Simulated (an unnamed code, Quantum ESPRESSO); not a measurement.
# Angle-resolved view of monolayer H-MoTe2, part 2 of 6

How far below the vacuum do the levels of monolayer H-MoTe2 lie, and where along the normal do they sit? Spin–orbit coupling is left out of the bands unless a step names it.

What experiments report for this system:
- Band energy, valence band maximum at K minus valence band top at Gamma: 0.615 eV (ARPES (He I, 21.2 eV); pristine exfoliated monolayer, measured at 30-40 K). “Direct Measurement of the Electronic Structure and band gap nature of atomic-layer-thick 2H-MoTe2”, 2020, arxiv:2001.05894.

The unnamed code and Quantum ESPRESSO 7.5; DFT, LDA, plane-wave PAW, default files, scalar-relativistic (the session's first sound run).

So far, gap on the k-mesh (eV): step 2 (the crystal that the slab is cut from) 1.04.

### 4. Layer-resolved bands, DOS and potential

The main run: bands along the zone's path, the projected DOS and the planar potential.

The input, input.yaml:

```yaml
crystal:
  lattice:
    - [3.5602328138, 0.0, 0.0]
    - [-1.7801164069, 3.0832520602, 0.0]
    - [0.0, 0.0, 18.5799740004]
  atoms:
    - { symbol: Te, position: [0.3333333333, 0.6666666667, 0.5942306207] }
    - { symbol: Mo, position: [0.0, 0.0, 0.5] }
    - { symbol: Te, position: [0.3333333333, 0.6666666667, 0.4057693793] }
kpoints:
  mp_grid: { grid: [12, 12, 1] }
scf:
  occupations: { method: fermi_dirac, width: 0.02 }
  n_extra_bands: 8
hamiltonian:
  xc: lda
  pseudopotentials: { kind: paw }
output:
  forces: true
  write_potential: true
  volumetric_format: []
  efg: { contact_densities: true }
  dos:
    projected: true
    de: 0.05
    e_range: [-30, 12]
    method: { smearing: { sigma: 0.12, scheme: gaussian } }
  eigenstates:
    kpoints:
      - [0.33333333, 0.33333333, 0.0]
      - [0.31666667, 0.31666667, 0.0]
      - [0.3, 0.3, 0.0]
      - [0.28333333, 0.28333333, 0.0]
      - [0.26666667, 0.26666667, 0.0]
      - [0.25, 0.25, 0.0]
      # [... 40 more points ...]
      - [0.36666667, 0.26666667, 0.0]
      - [0.35, 0.3, 0.0]
    e_range: [-8.0, 6.0]
    unfold:
      supercell_matrix: [[1, 0, 0], [0, 1, 0], [0, 0, 1]]
      layers:
        axis: 3
        edges: [0.188375, 0.427745, 0.45183, 0.54817, 0.572255, 0.811625]
```

The run is started by

```bash
> dft run input.yaml --threads 8 --pin off --max-ram 14336MiB --backend cpu --events-out ev --progress --plain --runs-dir out
```

Numbers of over 12 decimals in the logs are rounded to 6 here.

Output:

```text
[...]
Crystal: 3 atoms, lattice volume = 203.954 Å³
Basis set: ecut = 420 eV, 3945 PW (Γ)
Bands: 31, of which v1, the nominal top of the filled ones, is band 23 counted from 1 (22 counted from 0)
Symmetry: 12 space group operations
[...]
k-points: 19 of 144 (time reversal used)
[...]
SCF iter   1: F=—  HF=-18497.918046 eV  |F-HF|=—  |Δ(HF+E_count)|=         —  Δρ=4.33e-3  dr2=1.65e-2  ethr=1.77e-3  ⟨swp⟩=10.2  Hψ=3143  notcnv=0  defer=1
[...]
SCF iter   7: F=-18497.917191 eV  HF=-18497.917191 eV  |F-HF|=8.08e-10  |Δ(HF+E_count)|=   3.91e-7  Δρ=3.85e-6  dr2=5.14e-8  ethr=2.17e-10  ⟨swp⟩=18.4  Hψ=4781  notcnv=0
SCF 1 converged in 7 iterations: F = -18497.917191 eV  dr2 = 5.14e-8
[...]
SCF converged after 7 iterations
Free energy (F): -18497.917191 eV
[...]
Internal energy: -18497.917191 eV  (E = F + TS)
E sigma→0 (E₀):  -18497.917191 eV
Fermi energy:    1.550417 eV
[...]
--- Forces (eV/Å), atoms counted from 1 ---
  atom   1  Te     0.00000000    -0.00000000     0.12890900
  atom   2  Mo     0.00000000     0.00000000     0.00000000
  atom   3  Te     0.00000000    -0.00000000    -0.12890900
  max |Σ_I F_I| component: 1.39e-17 eV/Å
[...]
atom   1  Te V_zz =   -21.882994   η = 0.0000   by run symmetry: allowed
            electrostatic potential = -8639.337915 V   contact ρ = 1462961.475732 e/Å³
  atom   2  Mo V_zz =    -8.553130   η = 0.0000   by run symmetry: allowed
            electrostatic potential = -6342.059713 V   contact ρ = 592701.353770 e/Å³
  atom   3  Te V_zz =   -21.882994   η = 0.0000   by run symmetry: allowed
            electrostatic potential = -8639.337915 V   contact ρ = 1462961.475732 e/Å³
--- Band table (eV; the first three rows and the last of 19) ---
  k-point 0: bands = [... 19 lower, -0.4110, 0.0987, 0.0987, 0.7951, 4.1705, 4.1705, 4.5070, 4.5070, ... 4 higher]
  k-point 1: bands = [... 19 lower, -0.6717, -0.0280, 0.2983, 0.7750, 3.7951, 3.9674, 4.2666, 4.2999, ... 4 higher]
  k-point 2: bands = [... 19 lower, -0.4480, -0.3389, 0.3765, 0.6564, 3.1577, 3.3177, 3.8187, 4.4825, ... 4 higher]
  k-point 18: bands = [... 19 lower, -1.8533, -1.7294, -0.4946, 1.0508, 2.0499, 3.1684, 3.6556, 5.2382, ... 4 higher]
```

The job ended after 4.9 s (8 threads of Arm Neoverse V2, shared host; peak memory 0.73 GiB; 34 s of CPU time).

Numbers from this step:

* free energy: -18497.9172 eV
* Fermi energy: 1.550 eV
* gap on the k-mesh: 0.9992 eV
* share of occupied states in no projected shell: 0.0106 of the occupied states in the window
* upper vacuum level less the lowest empty level (Kohn–Sham affinity): 4.270 eV

A(k,E), total over k along the path and E. Zero: valence-band maximum.

Values in eV⁻¹, 12 rows by 16 columns, each cell a mean:
```
0.9 1.0 0.9 1.1 0.9 0.6 1.6 0.9 0.8 1.0 1.0 1.5 2.7 2.0 0.9 0.9
0.9 0.2 0.2 0.1 0.9 3.1 2.5 3.2 2.1 0.8 1.0 0.9 0.2 0.7 0.8 0.9
1.2 2.3 2.6 2.7 2.2 0.4 0.1 0.1 1.4 2.3 1.9 1.7 1.6 1.6 1.4 1.1
1.0 0.6 0.4 0.3 0.1 0.1 0.0 0.0 0.1 0.1 0.1 0.3 0.6 0.6 0.9 1.0
1.0 1.0 0.8 0.5 1.1 1.1 0.9 1.0 1.0 0.3 0.1 0.6 1.0 0.9 1.0 1.0
0.3 1.1 1.2 2.1 1.7 1.9 2.5 2.2 2.3 3.1 3.0 2.3 2.0 1.6 0.9 0.3
0.9 0.2 0.9 1.3 2.0 3.0 2.7 2.9 2.2 1.1 1.0 1.1 0.9 0.9 1.0 0.9
2.5 2.9 2.1 2.0 1.2 0.1 0.1 0.1 0.7 1.9 0.8 0.8 1.0 1.6 2.2 2.3
1.7 1.0 1.4 1.2 0.5 0.1 0.0 0.0 0.1 0.9 1.6 1.2 0.7 0.7 0.6 1.6
1.3 1.1 0.6 0.1 0.7 1.0 0.9 1.0 0.9 0.2 0.5 1.0 1.1 1.5 1.6 1.4
0.0 0.0 0.0 0.0 0.0 0.0 0.0 0.0 0.0 0.0 0.0 0.1 0.5 0.2 0.0 0.0
0.0 0.0 0.0 0.0 0.0 0.0 0.0 0.0 0.0 0.0 0.0 0.0 0.0 0.0 0.0 0.0
```
Columns: k along the path (Å⁻¹) from 0 to 2.78; rows upwards: E (eV) from -7.2 to 4.23.

A(k,E), top over k along the path and E. Zero: valence-band maximum.

Ten even steps from '0' (0.00 eV⁻¹) to '9' (1.24 eV⁻¹), each cell a mean:
```
121100000000000000012367421121
000022333337874333321133531000
000000000389999420012200021000
122320014640003755320000002321
221113465100000043331000001012
000123210000000000112211000000
000000000000000000000000000000
000000000000000000000000000000
011100001221112210000022211110
000035554432223456334433100000
014420121112321222544334563310
310003112245444211110000012123
000121233310001330012221213200
999732331000000024100000013589
132236310000000001553322233321
410221100000000000013300000014
766432223100000122221244444367
001000000123232200001300014310
000000000000000000000033320000
000000000000000000000000000000
000000000000000000000000000000
000000000000000000000000000000
```
Columns: k along the path (Å⁻¹) from 0 to 2.78; rows upwards: E (eV) from -7.2 to 4.23.

A(k,E), middle over k along the path and E. Zero: valence-band maximum.

Values in eV⁻¹, 12 rows by 16 columns, each cell a mean:
```
0.52 0.51 0.46 0.45 0.32 0.16 0.42 0.23 0.24 0.34 0.38 0.63 1.11 0.86 0.48 0.52
0.63 0.12 0.09 0.07 0.35 0.97 0.66 0.93 0.70 0.35 0.50 0.43 0.11 0.30 0.43 0.65
0.66 1.47 1.69 1.48 0.98 0.14 0.02 0.03 0.57 1.09 1.11 1.23 1.29 1.33 0.96 0.60
0.83 0.44 0.25 0.17 0.03 0.02 0.02 0.02 0.02 0.04 0.07 0.20 0.53 0.50 0.74 0.83
0.76 0.73 0.55 0.25 0.46 0.53 0.44 0.47 0.49 0.16 0.06 0.22 0.33 0.53 0.73 0.76
0.14 0.36 0.40 0.92 0.78 0.90 1.34 1.12 0.99 1.39 1.37 1.06 0.89 0.57 0.32 0.12
0.33 0.08 0.32 0.56 1.02 1.75 1.74 1.75 1.23 0.55 0.50 0.49 0.41 0.34 0.28 0.35
0.68 0.88 0.78 0.77 0.62 0.08 0.03 0.04 0.39 0.78 0.29 0.36 0.48 0.73 0.76 0.63
0.40 0.30 0.46 0.54 0.24 0.03 0.02 0.02 0.06 0.41 0.56 0.31 0.17 0.16 0.16 0.39
0.34 0.28 0.19 0.04 0.33 0.51 0.45 0.50 0.43 0.12 0.18 0.28 0.21 0.30 0.36 0.35
0.01 0.01 0.01 0.01 0.01 0.01 0.02 0.01 0.01 0.01 0.01 0.02 0.10 0.04 0.01 0.01
0.00 0.00 0.00 0.00 0.00 0.00 0.00 0.00 0.00 0.00 0.00 0.00 0.00 0.00 0.00 0.00
```
Columns: k along the path (Å⁻¹) from 0 to 2.78; rows upwards: E (eV) from -7.2 to 4.23.

Peaks of A(k,E) at the labelled points: for each region the eleven nearest the zero at most, each over 6 % of that point's highest, and the highest may be left out; weight and spread sum the levels within three half widths or 0.3 eV, so near peaks share levels. Peaks of the spectral function, the first 40 of 86 rows:

| point | weight on | E (eV) | A (1/eV) | weight near the peak | rms spread of levels (eV) |
| --- | --- | --- | --- | --- | --- |
| K | total | -4.48 | 6.738 | 2 | 0.095 |
| K | total | -4.28 | 6.788 | 2 | 0.095 |
| K | total | -3.74 | 6.318 | 1 | 0 |
| K | total | -2.9 | 7.32 | 2 | 0.062 |
| K | total | -2.78 | 7.305 | 2 | 0.062 |
| K | total | -1.54 | 6.341 | 1 | 0 |
| K | total | 0 | 6.403 | 1 | 0 |
| K | total | 1 | 6.41 | 1 | 0 |
| K | total | 2.12 | 6.45 | 1 | 0 |
| K | total | 2.6 | 6.389 | 1 | 0 |
| K | total | 4.18 | 6.259 | 1 | 0 |
| K | top | -4.48 | 1.625 | 0.536 | 0.095 |
| K | top | -4.28 | 1.999 | 0.536 | 0.095 |
| K | top | -3.74 | 1.713 | 0.271 | 0 |
| K | top | -2.9 | 1.898 | 0.621 | 0.06 |
| K | top | -2.78 | 2.64 | 0.621 | 0.06 |
| K | top | -1.54 | 1.547 | 0.244 | 0 |
| K | top | 0 | 0.508 | 0.079 | 0 |
| K | top | 1 | 0.171 | 0.026 | 0 |
| K | top | 2.12 | 1.457 | 0.228 | 0 |
| K | top | 2.6 | 0.559 | 0.086 | 0 |
| K | top | 4.18 | 0.847 | 0.135 | 0 |
| K | middle | -4.48 | 2.034 | 0.475 | 0.091 |
| K | middle | -4.28 | 1.183 | 0.475 | 0.091 |
| K | middle | -3.74 | 1.68 | 0.266 | 0 |
| K | middle | -2.9 | 3.053 | 0.541 | 0.042 |
| K | middle | -1.54 | 2.543 | 0.401 | 0 |
| K | middle | 0 | 5.106 | 0.799 | 0 |
| K | middle | 1 | 5.362 | 0.838 | 0 |
| K | middle | 2.12 | 3.257 | 0.502 | 0 |
| K | middle | 2.6 | 4.771 | 0.75 | 0 |
| K | middle | 4.18 | 3.585 | 0.573 | 0 |
| Γ | total | -4.92 | 6.364 | 1 | 0 |
| Γ | total | -1.8 | 12.92 | 2 | 0 |
| Γ | total | -1.46 | 6.768 | 1 | 0 |
| Γ | total | -0.96 | 12.54 | 2 | 0 |
| Γ | total | -0.26 | 6.409 | 1 | 0 |
| Γ | total | 3.12 | 13.03 | 2 | 0 |
| Γ | total | 3.46 | 12.98 | 2 | 0 |
| Γ | top | -4.92 | 1.42 | 0.223 | 0 |

The DOS has structure finer than the step of the table below, so its rows give means over 1 eV, whole bins alone (the curve runs from -14.4 to 5.82 eV). Peaks (eV: height): total -3.3: 5.69, -1.3: 5.67, 1.7: 5.08, 2.3: 5.26; Te 5p -4.4: 2.72, -3.3: 3.45, -1.3: 3.35, -0.6: 2.29; Mo 4d -0.4: 2.42, 1.5: 3.35, 1.7: 3.40, 2.3: 2.53; Te 5s -10.8: 2.83, -3.3: 0.405; Mo 5s -12.0: 0.227, -3.3: 0.215, 4.4: 0.384, 5.0: 0.446.

* holds the states left over by the projection beside any projected weight of its own. DOS against E, zero at the valence-band maximum; means over each step; values in states/eV/cell:

| E (eV) | total | Te 5p | Mo 4d | Te 5s | Mo 5s | Mo 5p* | Te 4d |
| --- | --- | --- | --- | --- | --- | --- | --- |
| -13 | 0.0731 | 0.00131 | 2.3e-4 | 0.0442 | 0.0273 | 5.5e-5 | 1.3e-6 |
| -12 | 0.701 | 0.0325 | 0.0102 | 0.484 | 0.171 | 0.00358 | 4.5e-5 |
| -11 | 2.32 | 0.103 | 0.164 | 1.94 | 0.0945 | 0.0190 | 2.6e-4 |
| -10 | 0.905 | 0.0121 | 0.132 | 0.757 | 0.00111 | 0.00256 | 7.2e-5 |
| -9 | 0 | 0 | 0 | 0 | 0 | 0 | 0 |
| -8 | 0 | 0 | 0 | 0 | 0 | 0 | 0 |
| -7 | 0 | 0 | 0 | 0 | 0 | 0 | 0 |
| -6 | 0.00253 | 0.00185 | 3.1e-4 | 4.8e-5 | 2.8e-4 | 3.2e-5 | 6.0e-7 |
| -5 | 1.26 | 0.856 | 0.250 | 0.0354 | 0.100 | 0.0173 | 6.2e-4 |
| -4 | 2.07 | 1.38 | 0.567 | 0.0508 | 0.0358 | 0.0289 | 9.4e-4 |
| -3 | 3.17 | 1.95 | 0.907 | 0.163 | 0.0855 | 0.0527 | 0.00165 |
| -2 | 2.36 | 1.15 | 1.13 | 0.0289 | 0.0126 | 0.0330 | 0.00163 |
| -1 | 3.78 | 2.11 | 1.49 | 0.0800 | 0.0191 | 0.0757 | 0.00154 |
| 0 | 1.37 | 0.445 | 0.872 | 0.0113 | 0.0111 | 0.0279 | 5.3e-4 |
| 1 | 0.959 | 0.206 | 0.704 | 0.00431 | 0.0250 | 0.0196 | 2.7e-4 |
| 2 | 3.76 | 1.29 | 2.19 | 0.0906 | 0.0474 | 0.148 | 0.00160 |
| 3 | 1.59 | 0.867 | 0.586 | 0.0458 | 0.00221 | 0.0910 | 7.0e-4 |
| 4 | 1.97 | 0.889 | 0.679 | 0.0691 | 0.123 | 0.207 | 7.5e-4 |
| 5 | 1.45 | 0.0863 | 0.0346 | 0.0194 | 0.248 | 1.07 | 3.3e-4 |

This run's widths, added to any smearing of the DOS itself: Gaussian 0.15 eV, Lorentzian 0.1 eV plus 0.08 an eV of depth. Table of intensity by binding energy, zero at the valence-band maximum; values in % of the maximum within 13 eV:

| binding energy (eV) | 21.2 eV | 60 eV | 1486.7 eV | 5414.7 eV | 5950 eV |
| --- | --- | --- | --- | --- | --- |
| -1.0 | 1.73 | 1.88 | 1.90 | 1.89 | 1.90 |
| -0.5 | 3.35 | 3.50 | 3.47 | 3.18 | 3.17 |
| 0.0 | 26.0 | 24.9 | 22.9 | 15.6 | 15.2 |
| 0.5 | 99.0 | 98.9 | 95.2 | 78.0 | 77.1 |
| 1.0 | 61.8 | 66.6 | 68.9 | 70.9 | 70.9 |
| 1.5 | 75.2 | 78.9 | 79.2 | 75.1 | 74.9 |
| 2.0 | 56.3 | 58.9 | 58.4 | 54.2 | 54.0 |
| 2.5 | 63.8 | 67.7 | 68.1 | 65.9 | 65.8 |
| 3.0 | 48.9 | 56.0 | 59.8 | 67.8 | 68.3 |
| 3.5 | 41.1 | 48.5 | 52.8 | 62.7 | 63.3 |
| 4.0 | 34.4 | 39.2 | 42.1 | 48.1 | 48.4 |
| 4.5 | 41.4 | 47.6 | 51.5 | 59.6 | 60.0 |
| 5.0 | 19.5 | 23.3 | 25.9 | 31.8 | 32.2 |
| 5.5 | 6.98 | 8.58 | 9.65 | 12.2 | 12.4 |
| 6.0 | 2.86 | 3.74 | 4.21 | 5.52 | 5.63 |
| 6.5 | 1.72 | 2.50 | 2.87 | 4.02 | 4.13 |
| 7.0 | 1.23 | 2.08 | 2.45 | 3.71 | 3.84 |
| 7.5 | 0.994 | 2.02 | 2.45 | 3.98 | 4.15 |
| 8.0 | 0.896 | 2.25 | 2.80 | 4.84 | 5.06 |
| 8.5 | 0.924 | 2.88 | 3.65 | 6.60 | 6.93 |
| 9.0 | 1.15 | 4.30 | 5.54 | 10.3 | 10.8 |
| 9.5 | 1.89 | 7.93 | 10.3 | 19.4 | 20.5 |
| 10.0 | 4.25 | 18.5 | 24.1 | 45.8 | 48.3 |
| 10.5 | 6.88 | 33.2 | 43.5 | 83.7 | 88.3 |
| 11.0 | 5.06 | 31.6 | 42.1 | 82.6 | 87.2 |
| 11.5 | - | 21.6 | 29.1 | 58.0 | 61.2 |
| 12.0 | - | 13.0 | 17.8 | 35.7 | 37.7 |
| 12.5 | - | 7.77 | 10.7 | 21.5 | 22.7 |
| 13.0 | - | 4.23 | 5.79 | 11.5 | 12.2 |
| 13.5 | - | 2.49 | 3.37 | 6.62 | 6.98 |
| 14.0 | - | 1.66 | 2.23 | 4.33 | 4.57 |

Maxima picked by a test of local sharpness, so broad peaks and shoulders can be missing; peaks within 0.45 eV of a curve's cut are left out. Valence peaks, by row:

| photon energy (eV) | binding energy (eV) | height (% of the maximum within 13 eV) | main shell | its share (%) |
| --- | --- | --- | --- | --- |
| 21.2 | 10.55 | 6.915 | Mo 4d | 84.83 |
| 21.2 | 4.3 | 46.16 | Mo 4d | 54.95 |
| 21.2 | 3.25 | 54.65 | Mo 4d | 56.62 |
| 21.2 | 2.5 | 64.1 | Mo 4d | 68.44 |
| 21.2 | 1.35 | 91.68 | Mo 4d | 67.38 |
| 21.2 | 0.5004 | 100 | Mo 4d | 77.8 |
| 60 | 10.7 | 34.74 | Te 5s | 81.3 |
| 60 | 4.3 | 52.41 | Te 5p | 52.42 |
| 60 | 3.25 | 64.12 | Te 5p | 48.74 |
| 60 | 2.5 | 67.99 | Mo 4d | 56.42 |
| 60 | 1.3 | 97.75 | Mo 4d | 54.4 |
| 60 | 0.5004 | 100 | Mo 4d | 68.02 |
| 1487 | 10.7 | 45.78 | Te 5s | 86.7 |
| 1487 | 4.35 | 56.34 | Te 5p | 62.29 |
| 1487 | 3.25 | 69.29 | Te 5p | 57.48 |
| 1487 | 2.55 | 68.92 | Te 5p | 51.54 |
| 1487 | 1.3 | 100 | Te 5p | 51.72 |
| 1487 | 0.5004 | 96.23 | Mo 4d | 58.88 |
| 5415 | 10.7 | 88.78 | Te 5s | 95 |
| 5415 | 4.35 | 64.32 | Te 5p | 81.56 |
| 5415 | 3.25 | 81.22 | Te 5p | 73.3 |
| 5415 | 2.7 | 70.92 | Te 5p | 79.33 |
| 5415 | 1.3 | 100 | Te 5p | 77.32 |
| 5415 | 0.6004 | 81.92 | Te 5p | 73.95 |
| 5950 | 10.7 | 93.69 | Te 5s | 95.33 |
| 5950 | 4.35 | 64.72 | Te 5p | 82.12 |
| 5950 | 3.25 | 82.06 | Te 5p | 73.5 |
| 5950 | 2.7 | 71.12 | Te 5p | 80.14 |
| 5950 | 1.3 | 100 | Te 5p | 78.33 |
| 5950 | 0.6004 | 81.27 | Te 5p | 75.52 |

From the valence-band maximum. The planar mean, electrostatic potential by z:

z (Å), planar mean, electrostatic potential (eV) and a bar from the least value:
```
        0        5.3 ##############################
        1        5.3 ##############################
        2        5.3 ##############################
        3        5.3 ##############################
        4        5.3 ##############################
        5        5.2 ##############################
        6        4.4 ############################
        7       -2.7 ################
        8       -3.4 ###############
        9      -11.8 
       10       -5.9 ##########
       11        0.6 ######################
       12        0.6 ######################
       13        5.0 ##############################
       14        5.3 ##############################
       15        5.3 ##############################
       16        5.3 ##############################
       17        5.3 ##############################
       18        5.3 ##############################
```

Shapes are the site's partial DOS without matrix elements, which overweights lines from ligand s bands. Table of intensity, Mo L-beta2 by emission energy less the core level's binding energy, zero at the valence-band maximum; read off at these points:

| emission energy less the core level's binding energy (eV) | intensity, Mo L-beta2 (% of the unpolarised maximum) |
| --- | --- |
| -14.00 | 2.38 |
| -13.50 | 2.86 |
| -13.00 | 3.53 |
| -12.50 | 4.49 |
| -12.00 | 5.86 |
| -11.50 | 7.61 |
| -11.00 | 9.34 |
| -10.50 | 10.1 |
| -10.00 | 9.49 |
| -9.50 | 8.25 |
| -9.00 | 7.37 |
| -8.50 | 7.12 |
| -8.00 | 7.48 |
| -7.50 | 8.42 |
| -7.00 | 10.1 |
| -6.50 | 12.8 |
| -6.00 | 17.1 |
| -5.50 | 24.0 |
| -5.00 | 33.8 |
| -4.50 | 44.6 |
| -4.00 | 53.8 |
| -3.50 | 63.3 |
| -3.00 | 74.4 |
| -2.50 | 85.0 |
| -2.00 | 93.1 |
| -1.50 | 98.7 |
| -1.18 | 100.0 |
| -1.00 | 99.6 |
| -0.50 | 92.0 |
| 0.00 | 69.7 |
| 0.50 | 44.6 |
| 1.00 | 28.3 |

Shapes are the site's partial DOS without matrix elements, which overweights lines from ligand s bands. Emission peaks, by row:

| line | energy (eV) | height (%) |
| --- | --- | --- |
| Mo L-beta2 | -10.5 | 10.13 |
| Mo L-beta2 | -1.15 | 100 |

The spectra weight each projected shell by its atomic cross section (Dirac–Hartree–Slater) and angular factor, for unpolarised light with the analyser at 54.7° from the beam. Broadening, on top of any smearing of the DOS itself: a Gaussian of 0.15 eV and a Lorentzian of 0.1 eV plus 0.08 times the binding energy (full widths), Fermi edge at 300 K. Each atom is damped by exp[−depth/(λ cos θ)], θ = 75° from the normal, λ from the universal curve. Curves are cut 10 eV under the photon energy, above any shell that the free atom's threshold puts out of reach, or at the lower edge of the window: 11.2 eV at 21.2 eV, 14.4 eV at 60 eV, 14.4 eV at 1486.7 eV, 14.4 eV at 5414.7 eV and 14.4 eV at 5950 eV. A star in tables and legends marks shells that hold the states left over by the projection (1.1 % of the filled ones), a stand-in for orbitals that the files don't project on. Dipole terms alone, which is rough above 3 keV; no background, satellites or final-state effects.

How the area divides among the shells (%):

| shell | 21.2 eV | 60 eV | 1486.7 eV | 5414.7 eV | 5950 eV |
| --- | --- | --- | --- | --- | --- |
| Te 5s | 0.3 | 18.4 | 23.8 | 40.7 | 42.2 |
| Te 5p | 32.9 | 34.0 | 39.9 | 48.1 | 47.7 |
| Te 4d | 0.0 | 1.6 | 0.3 | 0.1 | 0.1 |
| Mo 5s | 0.0 | 0.4 | 0.9 | 1.5 | 1.5 |
| Mo 4d | 66.8 | 45.5 | 34.9 | 9.5 | 8.4 |

Regions along c: top from 10.6 to 15.1 Å, middle from 8.4 to 10.2 Å.

States with weight above 0.08 nearest the zero at K of the zone, within the window kept, -5.3 to 4.3 eV (levels that the program groups as degenerate share a row):

| E (eV) | weight, total | weight, top | weight, middle |
| --- | --- | --- | --- |
| -4.29 | 1.00 | 0.30 | 0.16 |
| -3.75 | 1.00 | 0.27 | 0.27 |
| -2.90 | 1.00 | 0.24 | 0.47 |
| -2.78 | 1.00 | 0.38 | 0.07 |
| -1.54 | 1.00 | 0.24 | 0.40 |
| 0.00 | 1.00 | 0.08 | 0.80 |
| 1.00 | 1.00 | 0.03 | 0.84 |
| 2.12 | 1.00 | 0.23 | 0.50 |
| 2.60 | 1.00 | 0.09 | 0.75 |
| 4.19 | 1.00 | 0.14 | 0.57 |

States with weight above 0.08 nearest the zero at Γ of the zone, within the window kept, -5.3 to 4.3 eV (levels that the program groups as degenerate share a row):

| E (eV) | weight, total | weight, top | weight, middle |
| --- | --- | --- | --- |
| -4.92 | 1.00 | 0.22 | 0.50 |
| -1.80 | 2.00 | 0.14 | 1.50 |
| -1.46 | 1.00 | 0.32 | 0.19 |
| -0.95 | 2.00 | 0.20 | 1.23 |
| -0.26 | 1.00 | 0.16 | 0.48 |
| 3.12 | 2.00 | 0.60 | 0.50 |
| 3.46 | 2.00 | 0.62 | 0.54 |

States with weight above 0.08 nearest the zero at M of the zone, within the window kept, -5.3 to 4.3 eV (levels that the program groups as degenerate share a row):

| E (eV) | weight, total | weight, top | weight, middle |
| --- | --- | --- | --- |
| -3.31 | 1.00 | 0.21 | 0.51 |
| -2.36 | 1.00 | 0.16 | 0.47 |
| -1.41 | 1.00 | 0.28 | 0.33 |
| -0.66 | 1.00 | 0.14 | 0.59 |
| -0.38 | 1.00 | 0.28 | 0.27 |
| 1.39 | 1.00 | 0.06 | 0.84 |
| 1.75 | 1.00 | 0.06 | 0.81 |
| 3.45 | 1.00 | 0.20 | 0.46 |
| 3.88 | 1.00 | 0.27 | 0.41 |
| 4.05 | 1.00 | 0.27 | 0.37 |

The largest force component on a free atom is 0.129 eV/Å. The relaxation held a dispersion term that this run leaves out, so the two needn't agree; the term doesn't enter the levels.

[end of part 2 of 6]

[Logs are printed without paths, hosts, clocks, repeated set-up lines and the standing remarks that a program may print on its own settings, such as how far it seeks lower states.]

[Hosts, paths, dates, database ids (printed as entryN), source tags and the programs' standing remarks are cut or masked in the printed files.]

[Maps of the electrostatic potential energy from the unnamed code leave out the sawtooth potential of an applied field or a dipole correction, so their vacuum need not be flat; work functions include it.]
